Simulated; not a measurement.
# Tc of Er (P6_3/mmc) from its phonons

What Tc do the phonons of Er (P6_3/mmc) give, and how does it depend on μ*? The cell shown first is a relaxed one, from steps not shown here.

Main program and level: unnamed code; DFT PBE, scalar-relativistic, plane waves, norm-conserving pseudopotentials, 4f of the trivalent lanthanide in the core.

## 1. The cell after earlier relaxation steps

It takes space group P6_3/mmc (No. 194, hexagonal). Conventional cell: a = 3.570 Å, b = 3.570 Å, c = 5.529 Å, α = 90.00°, β = 90.00°, γ = 120.00°. Nearest to Er lie 12 Er at 3.45 to 3.57 Å.

Coordinates:

```cif
data_structure
_symmetry_space_group_name_H-M 'P 1'
_symmetry_Int_Tables_number 1
_cell_length_a 3.5703
_cell_length_b 3.5703
_cell_length_c 5.5291
_cell_angle_alpha 90.000
_cell_angle_beta 90.000
_cell_angle_gamma 120.000
_cell_volume 61.04
loop_
_atom_site_label
_atom_site_type_symbol
_atom_site_fract_x
_atom_site_fract_y
_atom_site_fract_z
_atom_site_occupancy
Er1 Er 0.33333 0.66667 0.25000 1
Er2 Er 0.66667 0.33333 0.75000 1
```

## 2. Coupling and resistivity: q 3×3×2, k 9×9×4, scattering 12×12×8

The run that gives the couplings also evaluates McMillan's and Allen and Dynes's formulas and, where asked, the Eliashberg equations, over a range of μ*.

input.yaml

```yaml
crystal:
  lattice:
    - [3.5702651627, 0.0, 0.0]
    - [-1.7851325814, 3.0919403292, 0.0]
    - [0.0, 0.0, 5.5290631365]
  atoms:
    - { symbol: Er, position: [0.3333333333, 0.6666666667, 0.25] }
    - { symbol: Er, position: [0.6666666667, 0.3333333333, 0.75] }
kpoints:
  mp_grid: { grid: [9, 9, 4] }
hamiltonian:
  xc: pbe
  pseudopotentials:
    kind: nc
    paw: { Er: "pseudopotentials/pbe/nc/lanthanide_3plus/Er.nc.paw" }
scf:
  occupations: { method: methfessel_paxton, width: 0.2 }
output:
  eigenvalues: true
phonons:
  method: dfpt
  qmesh: [3, 3, 2]
  temperatures: { t_max: 1000, t_step: 50 }
  qpath:
    path:
      - [[0.0, 0.0, 0.0], [0.5, 0.0, 0.0], [0.33333333, 0.33333333, 0.0], [0.0, 0.0, 0.0], [0.0, 0.0, 0.5], [0.5, 0.0, 0.5], [0.33333333, 0.33333333, 0.5], [0.0, 0.0, 0.5]]
      - [[0.5, 0.0, 0.5], [0.5, 0.0, 0.0]]
      - [[0.33333333, 0.33333333, 0.5], [0.33333333, 0.33333333, 0.0]]
    npoints: 10
  electrical_resistivity:
    mesh: [12, 12, 8]
    temperatures: [20.0, 50.0, 80.0, 100.0, 150.0, 200.0, 273.0, 300.0, 400.0, 500.0, 600.0, 800.0]
  superconductivity: { mesh: [12, 12, 8] }
```

Started as:

```bash
> dft run input.yaml --threads 4 --pin off --max-ram 10240MiB --backend cpu --events-out ev --progress --plain --runs-dir out
```

Numbers of over 12 decimals in the logs are rounded to 6 here.

What it wrote:

```text
Engine: dft, aarch64-unknown-linux-gnu
Pseudopotentials: kind: nc
Pseudopotential: Er, nc, valence charge 11, recommended cutoff 761.918815 eV (normal), <dir>
Functional definition: PBE
  parameter kappa = 0.804
  parameter beta = 0.066725
  exchange = pbe_x(kappa = kappa, mu = beta*pi^2/3)
  correlation = pbe_c(beta = beta)
Crystal: 2 atoms, lattice volume = 61.036 Å³
Basis set: ecut = 761.918815 eV, 2917 PW (Γ), exchange–correlation on 72×72×100 points (8 copies of the dense FFT grid, shifted against one another)
Bands: 15, of which v1, the nominal top of the filled ones, is band 11 counted from 1 (10 counted from 0)
Symmetry: 24 space group operations
k-points: 36 of 324
Non-local potential: Er, projectors of the file, l = 0: 2, l = 1: 2, l = 2: 2, l = 3: 1
Initial density: superposition of atomic densities (chi_scale 0.1, normalization cell)
Initial wavefunctions: pseudopotential atomic-orbital guess
Functional: x = pbe(κ = 0.804, μ = 0.219515), c = pbe(β = 0.066725)
SCF iter   1: F=—  HF=-2456.843717 eV  |F-HF|=—  |Δ(HF+E_count)|=         —  Δρ=1.37e-2  dr2=1.65e-1  ethr=3.10e-3  ⟨swp⟩=4.7  Hψ=2379  notcnv=0
preconditioner: auto → none  [insulator: Δε(μ)=0.145 eV  Ē_g=3.013 eV  σ=0.200 eV  W_gap=0.55  n_scr=10 (ndim 8)  ℏωp=11.6 eV  f_vac=0.000  D(μ)=2.91/eV (n_scr^D=22)  ε∞_Penn≈15.9]
SCF iter   2: F=—  HF=-2456.808979 eV  |F-HF|=—  |Δ(HF+E_count)|=   3.47e-2  S|Δr|=    0.00e0  Δρ=6.01e-3  dr2=2.25e-2  ethr=7.50e-4  ⟨swp⟩=2.5  Hψ=1097  notcnv=0
SCF iter   3: F=—  HF=-2456.809926 eV  |F-HF|=—  |Δ(HF+E_count)|=   9.47e-4  S|Δr|=    0.00e0  Δρ=1.26e-3  dr2=6.63e-4  ethr=1.02e-4  ⟨swp⟩=2.3  Hψ=887  notcnv=0
SCF iter   4: F=—  HF=-2456.810140 eV  |F-HF|=—  |Δ(HF+E_count)|=   2.13e-4  S|Δr|=    0.00e0  Δρ=9.17e-5  dr2=2.35e-6  ethr=3.01e-6  ⟨swp⟩=1.8  Hψ=733  notcnv=0
SCF iter   5: F=—  HF=-2456.810141 eV  |F-HF|=—  |Δ(HF+E_count)|=   1.75e-6  S|Δr|=    0.00e0  Δρ=1.15e-5  dr2=2.76e-8  ethr=1.07e-8  ⟨swp⟩=2.3  Hψ=905  notcnv=0
SCF iter   6: F=—  HF=-2456.810141 eV  |F-HF|=—  |Δ(HF+E_count)|=   2.32e-8  S|Δr|=    0.00e0  Δρ=1.42e-6  dr2=4.26e-10  ethr=1.25e-10  ⟨swp⟩=2.6  Hψ=968  notcnv=0
SCF iter   7: F=-2456.810141 eV  HF=-2456.810141 eV  |F-HF|=9.09e-13  |Δ(HF+E_count)|=  2.44e-10  S|Δr|=    0.00e0  Δρ=8.32e-8  dr2=1.71e-12  ethr=1.00e-12  ⟨swp⟩=8.6  Hψ=3518  notcnv=0
SCF 1 converged in 7 iterations: F = -2456.810141 eV  dr2 = 1.71e-12
NSCF: frozen V_eff on 36 k-points
WARN: eigensolver did not converge in 2 slots of this pass, the one above among them; of largest residual over every band (k=3): 1 band(s) unlocked (lowest unlocked band 14, counted from 0; max residual 5.79e-4 eV among the unlocked bands, 5.79e-4 eV over every band); of lowest unlocked band (k=3): band 14
NSCF: frozen V_eff on 75 k-points
DFPT response loops at q = (0, 0, 0) (fractional): preconditioner auto → Kerker (q_TF=auto, 2.302 Å⁻¹) (partly filled bands, converged f_vac=0.000); β = 1.00, the filter's whole step (`scf.mixing.beta` (0.50) is not read by the response loops under this deck's `scf.mixing.preconditioner`; to damp them name `kerker` or `kerker_dos`, under which they read `scf.mixing.beta`, and type it under 1.00, their step now; both keys bind the ground state too); Broyden in place of MSR1
NSCF: frozen V_eff on 150 k-points
DFPT response loops at q = (0, 0, -0.5) (fractional): mixed as the last ones told, above
NSCF: frozen V_eff on 270 k-points
DFPT response loops at q = (0, 0.333333, 0) (fractional): mixed as the last ones told, above
NSCF: frozen V_eff on 270 k-points
DFPT response loops at q = (0, 0.333333, -0.5) (fractional): mixed as the last ones told, above
NSCF: frozen V_eff on 270 k-points
DFPT response loops at q = (0.333333, 0.333333, 0) (fractional): mixed as the last ones told, above
NSCF: frozen V_eff on 270 k-points
DFPT response loops at q = (0.333333, 0.333333, -0.5) (fractional): mixed as the last ones told, above
SCF iter   1: F=—  HF=-2456.843717 eV  |F-HF|=—  |Δ(HF+E_count)|=         —  Δρ=1.37e-2  dr2=1.65e-1  ethr=3.10e-3  ⟨swp⟩=4.7  Hψ=2379  notcnv=0
SCF iter   2: F=—  HF=-2456.808979 eV  |F-HF|=—  |Δ(HF+E_count)|=   3.47e-2  S|Δr|=    0.00e0  Δρ=6.01e-3  dr2=2.25e-2  ethr=7.50e-4  ⟨swp⟩=2.5  Hψ=1097  notcnv=0
SCF iter   3: F=—  HF=-2456.809926 eV  |F-HF|=—  |Δ(HF+E_count)|=   9.47e-4  S|Δr|=    0.00e0  Δρ=1.26e-3  dr2=6.63e-4  ethr=1.02e-4  ⟨swp⟩=2.3  Hψ=887  notcnv=0
SCF iter   4: F=—  HF=-2456.810140 eV  |F-HF|=—  |Δ(HF+E_count)|=   2.13e-4  S|Δr|=    0.00e0  Δρ=9.17e-5  dr2=2.35e-6  ethr=3.01e-6  ⟨swp⟩=1.8  Hψ=733  notcnv=0
SCF iter   5: F=—  HF=-2456.810141 eV  |F-HF|=—  |Δ(HF+E_count)|=   1.75e-6  S|Δr|=    0.00e0  Δρ=1.15e-5  dr2=2.76e-8  ethr=1.07e-8  ⟨swp⟩=2.3  Hψ=905  notcnv=0
SCF iter   6: F=—  HF=-2456.810141 eV  |F-HF|=—  |Δ(HF+E_count)|=   2.32e-8  S|Δr|=    0.00e0  Δρ=1.42e-6  dr2=4.26e-10  ethr=1.25e-10  ⟨swp⟩=2.6  Hψ=968  notcnv=0
SCF iter   7: F=-2456.810141 eV  HF=-2456.810141 eV  |F-HF|=9.09e-13  |Δ(HF+E_count)|=  2.44e-10  S|Δr|=    0.00e0  Δρ=8.30e-8  dr2=1.69e-12  ethr=1.00e-12  ⟨swp⟩=3.6  Hψ=1549  notcnv=0
SCF 2 converged in 7 iterations: F = -2456.810141 eV  dr2 = 1.69e-12
NSCF: frozen V_eff on 36 k-points
NSCF: frozen V_eff on 36 k-points
[...]
SCF converged after 7 iterations
Stability not checked: this state was not tested for a lower state beside it, because cold or Methfessel-Paxton smearing, or corrected tetrahedra, fill the levels in a way that the test cannot read (fill_not_monotonic; see scf.lower_state_search)
Free energy (F): -2456.810141 eV
Harris-Foulkes:  -2456.810141 eV  (|F-HF|=9.09e-13)
Internal energy: -2456.813917 eV  (E = F + TS)
E sigma→0 (E₀):  -2456.811085 eV
Entropy (-TS):   0.003776 eV (1.888 meV/atom)
Fermi energy:    10.239447 eV
--- Per-component energies (eV) ---
  E_band       = -282.978638
  E_kinetic    = 606.145207
  E_local      = -1167.150144  (includes V_loc(G=0)·N_el)
  E_nonlocal   = -11.794045
  E_hartree    = 351.959345
  E_xc         = -626.302510
  E_vxc        = -414.098335  (∫ρ·V_xc dr)
  E_ewald      = -1609.671770
  E_smearing   = 0.003776  (= −TS)
  E_closure    = 0.000000  (closes the sum)
  Σ components = -2456.810141   (vs F -2456.810141, Δ=0.00e0)
--- Band table (eV; the first three rows and the last of 36) ---
  k-point 0: bands = [... 7 lower, -14.1155, 4.7369, 7.9873, 11.3016, 12.1629, 12.1629, 12.6594, 12.9044]
  k-point 1: bands = [... 7 lower, -14.1861, 5.1973, 7.5956, 11.0216, 11.9785, 11.9785, 12.2088, 12.5337]
  k-point 2: bands = [... 7 lower, -14.2233, 6.3832, 6.3832, 11.3433, 11.3433, 12.0550, 12.0550, 12.0550]
[...]
interpolated dispersion: 93 rows × 6 modes
  density of states and harmonic sums: on the 21×21×12 q-mesh, interpolated from the force constants of a 3×3×2 supercell (no non-analytic term)
  largest difference from the sums on the solved wave vectors: F 4.75e-2 eV, S 6.18e-5 and C_V 1.43e-5 eV/K
  zero-point energy: 0.029958 eV/cell   skipped modes (ω ≤ 0): 3   left out of the sums: 9.45e-5 of the cell's modes: C_V's classical limit lies that fraction below 3 k_B per atom; for a crystal, a wire or a layer, F and S can be off by more, and a phonons.interpolated_qmesh denser along its periods is the remedy for the sampling
--- Electrical resistivity: potentials and phonons of a 3×3×2 supercell ---
  scattering by harmonic phonons alone, with no dipole-dipole term; scattering by other electrons, impurities, surfaces and spin disorder is left out, and so is spin–orbit coupling
  the resistivity is that of a variational response, whose dependence on the energy is improved iteratively
  at the Fermi level of each mesh (of a tensor a third of its trace):
           mesh   spin    states/(eV spin)  plasma energy (eV)         λ      λ_tr    ħω_log (meV)
        12×12×8                     1.6205              4.1575    0.6104    0.6822           8.632
          6×6×4                     1.6835              3.8066    0.6187    0.7194           8.720
  resistivity on the deck's mesh, µΩ·cm:
     T (K)       trace/3  mesh converged            xx            yy            zz    lowest order   relaxation time
     20.00     4.0286e-1              no     4.8172e-1     4.8172e-1     2.4514e-1       6.5012e-1         4.1588e-1
     50.00      5.5335e0              no      6.5532e0      6.5532e0      3.4939e0        6.0863e0          5.2453e0
     80.00      1.1494e1              no      1.3626e1      1.3626e1      7.2300e0        1.2043e1          1.0815e1
    100.00      1.5258e1              no      1.8091e1      1.8091e1      9.5906e0        1.5875e1          1.4344e1
    150.00      2.4297e1              no      2.8804e1      2.8804e1      1.5282e1        2.5177e1          2.2834e1
    200.00      3.3133e1              no      3.9265e1      3.9265e1      2.0870e1        3.4324e1          3.1139e1
    273.00      4.5957e1              no      5.4443e1      5.4443e1      2.8985e1        4.7661e1          4.3206e1
    300.00      5.0711e1              no      6.0074e1      6.0074e1      3.1986e1        5.2623e1          4.7683e1
    400.00      6.8476e1              no      8.1151e1      8.1151e1      4.3126e1        7.1265e1          6.4432e1
    500.00      8.6548e1              no      1.0265e2      1.0265e2      5.4348e1        9.0388e1          8.1494e1
    600.00      1.0492e2              no      1.2453e2      1.2453e2      6.5698e1        1.0999e2          9.8841e1
    800.00      1.4219e2              no      1.6886e2      1.6886e2      8.8835e1        1.5032e2          1.3402e2
  mean free path at 20 K (of a tensor a third of its trace): 366 nm by what each carries, 286 by the Fermi surface alone
  mean free path at 50 K (of a tensor a third of its trace): 23.7 nm by what each carries, 20.7 by the Fermi surface alone
  mean free path at 80 K (of a tensor a third of its trace): 11.0 nm by what each carries, 9.97 by the Fermi surface alone
  mean free path at 100 K (of a tensor a third of its trace): 8.26 nm by what each carries, 7.51 by the Fermi surface alone
  mean free path at 150 K (of a tensor a third of its trace): 5.16 nm by what each carries, 4.72 by the Fermi surface alone
  mean free path at 200 K (of a tensor a third of its trace): 3.77 nm by what each carries, 3.46 by the Fermi surface alone
  mean free path at 273 K (of a tensor a third of its trace): 2.71 nm by what each carries, 2.49 by the Fermi surface alone
  mean free path at 300 K (of a tensor a third of its trace): 2.46 nm by what each carries, 2.26 by the Fermi surface alone
  mean free path at 400 K (of a tensor a third of its trace): 1.82 nm by what each carries, 1.67 by the Fermi surface alone
  mean free path at 500 K (of a tensor a third of its trace): 1.45 nm by what each carries, 1.32 by the Fermi surface alone
  mean free path at 600 K (of a tensor a third of its trace): 1.20 nm by what each carries, 1.09 by the Fermi surface alone
  mean free path at 800 K (of a tensor a third of its trace): 0.904 nm by what each carries, 0.807 by the Fermi surface alone
  the resistivity times a path that all electrons share, by the Fermi surface of the deck's mesh alone (a third of the trace): 1.157e-15 Ω·m²
  not converged in the mesh (λ; λ_tr; the resistivity at 20 K by 30.74 %; the resistivity at 50 K by 40.26 %; the resistivity at 80 K by 42.27 %; the resistivity at 100 K by 42.47 %; the resistivity at 150 K by 42.08 %; the resistivity at 200 K by 41.25 %; the resistivity at 273 K by 39.76 %; the resistivity at 300 K by 39.16 %; the resistivity at 400 K by 36.83 %; the resistivity at 500 K by 34.56 %; the resistivity [...]
  vibrations of 18 cells: unjudged by the run; compare a larger repeat
  the changes of the potential over all sites missed a rigid shift's by 0.00 % (the site terms' by 0.00 %)
  at the force constants' own smearing the fine mesh and the k-points of their solves give squared frequencies that differ by 14.7 % of the larger at the most, at (0, 0, 0)
--- Superconductivity: potentials and phonons of a 3×3×2 supercell ---
           mesh         λ    ħω_log (meV)  μ* declared at (meV)
        12×12×8    0.6104           8.632                9.264
          6×6×4    0.6187           8.720                9.347
  λ by the species' shares of the modes' patterns: Er 0.6104
  with the Fermi level up to 14.6 meV (the hardest mode) off, states and modes as they are: density of states 1.6071 to 1.6314 /eV of one spin and cell, λ 0.6069 to 0.6173
  transition temperature on the deck's mesh (K), isotropic and anisotropic, restricted to the Fermi surface (FSR) and over the full bandwidth (FBW), and the last with the density of states resolved in a narrower window:
        μ*   McMillan   Allen–Dynes      iso. FSR      iso. FBW    aniso. FSR    aniso. FBW  narrow window
      0.08      2.932         3.020         2.899         2.897         3.061         3.058          3.059
      0.10      2.412         2.478         2.330         2.328         2.488         2.485          2.487
      0.12      1.936         1.985         1.826         1.825         1.979         1.977          1.977
      0.13      1.717         1.759         1.600         1.599         1.748         1.747          1.747
      0.14      1.510         1.545         1.390         1.390         1.534         1.533          1.533
      0.16      1.137         1.162         1.022         1.022         1.155         1.155          1.154
      0.20      0.560         0.571         0.483         0.485         0.587         0.588          0.587
  isotope coefficients −∂ln Tc/∂ln M under μ* = 0.13, the force constants as they are, of the isotropic transitions restricted to the Fermi surface and over the full bandwidth: Er 0.385 and 0.385
  gaps at the Fermi level over the full bandwidth under μ* = 0.1, 0.621 K: 0.268 to 0.521 meV
  gaps at the Fermi level over the full bandwidth under μ* = 0.13, 0.437 K: 0.177 to 0.373 meV
  gaps at the Fermi level over the full bandwidth under μ* = 0.16, 0.289 K: 0.109 to 0.253 meV
  not converged in the mesh (the transition temperature): between neighbouring meshes, the two finest first, λ moves by 1.36 % and the anisotropic transition temperature over the full bandwidth at μ* = 0.13 by 5.69 %; converged means that the two finest part by at most 2.00 % and 5.00 %
  vibrations of 18 cells: unjudged by the run; compare a larger repeat
  the changes of the potential over all sites missed a rigid shift's by 0.00 % (the site terms' by 0.00 %)
  at the force constants' own smearing the fine mesh and the k-points of their solves give squared frequencies that differ by 14.7 % of the larger at the most, at (0, 0, 0)
```

The job ended after 2.9 min (4 threads of Arm Neoverse V2, shared host; peak memory 2.2 GiB).

This run has no spin polarisation, although Er can carry a moment.

Numbers from this step:

| Quantity | Value |
| --- | --- |
| volume per atom | 30.52 Å³ |
| metallic on mesh | yes |
| gap on the k-mesh | 0 eV |
| zero point energy | 0.02996 eV/cell |
| share of imaginary modes in the plain interpolation between solved wavevectors | 0 |
| highest frequency, solved or plainly interpolated | 120.3 cm⁻¹ |
| Debye temperature (second moment) | 155 K |
| resistivity at 300 K | 50.71 μΩ cm, mean of the axes |
| coupling constant λ | 0.6104 |
| density of states at the Fermi level | 1.621 states/eV a spin and cell |
| log mean phonon energy ħω_log | 8.632 meV |
| transport coupling constant λ_tr | 0.6772, 0.6772, 0.692 (xx, yy, zz) |
| Drude plasma energy | 3.638, 3.638, 5.038 eV (xx, yy, zz) |
| resistivity times mean free path | 13.93, 13.93, 6.842 × 10⁻¹⁶ Ω m² (xx, yy, zz) |
| second-moment phonon energy ħω₂ | 9.264 meV |
| coupling λ by branch | 0.148, 0.128, 0.103, 0.0872, 0.082, 0.0613 (branches by rank of frequency) |

Transition temperatures:

```csv
μ*,McMillan Tc (K),Allen–Dynes Tc (K),isotropic Fermi-surface Tc (K),isotropic full bandwidth Tc (K),anisotropic Fermi-surface Tc (K),anisotropic full bandwidth Tc (K),anisotropic narrow window Tc (K)
0.08,2.93,3.02,2.9,2.9,3.06,3.06,3.06
0.1,2.41,2.48,2.33,2.33,2.49,2.49,2.49
0.12,1.94,1.99,1.83,1.83,1.98,1.98,1.98
0.13,1.72,1.76,1.6,1.6,1.75,1.75,1.75
0.14,1.51,1.55,1.39,1.39,1.53,1.53,1.53
0.16,1.14,1.16,1.02,1.02,1.15,1.15,1.15
0.2,0.56,0.571,0.483,0.485,0.587,0.588,0.587
```

(Part 1 of 2 ends here.)

[Logs are printed without paths, hosts, clocks, repeated set-up lines and the standing remarks that a program may print on its own settings, such as how far it seeks lower states.]

[Hosts, paths, dates, database ids (printed as entryN), source tags and the programs' standing remarks are cut or masked in the printed files.]
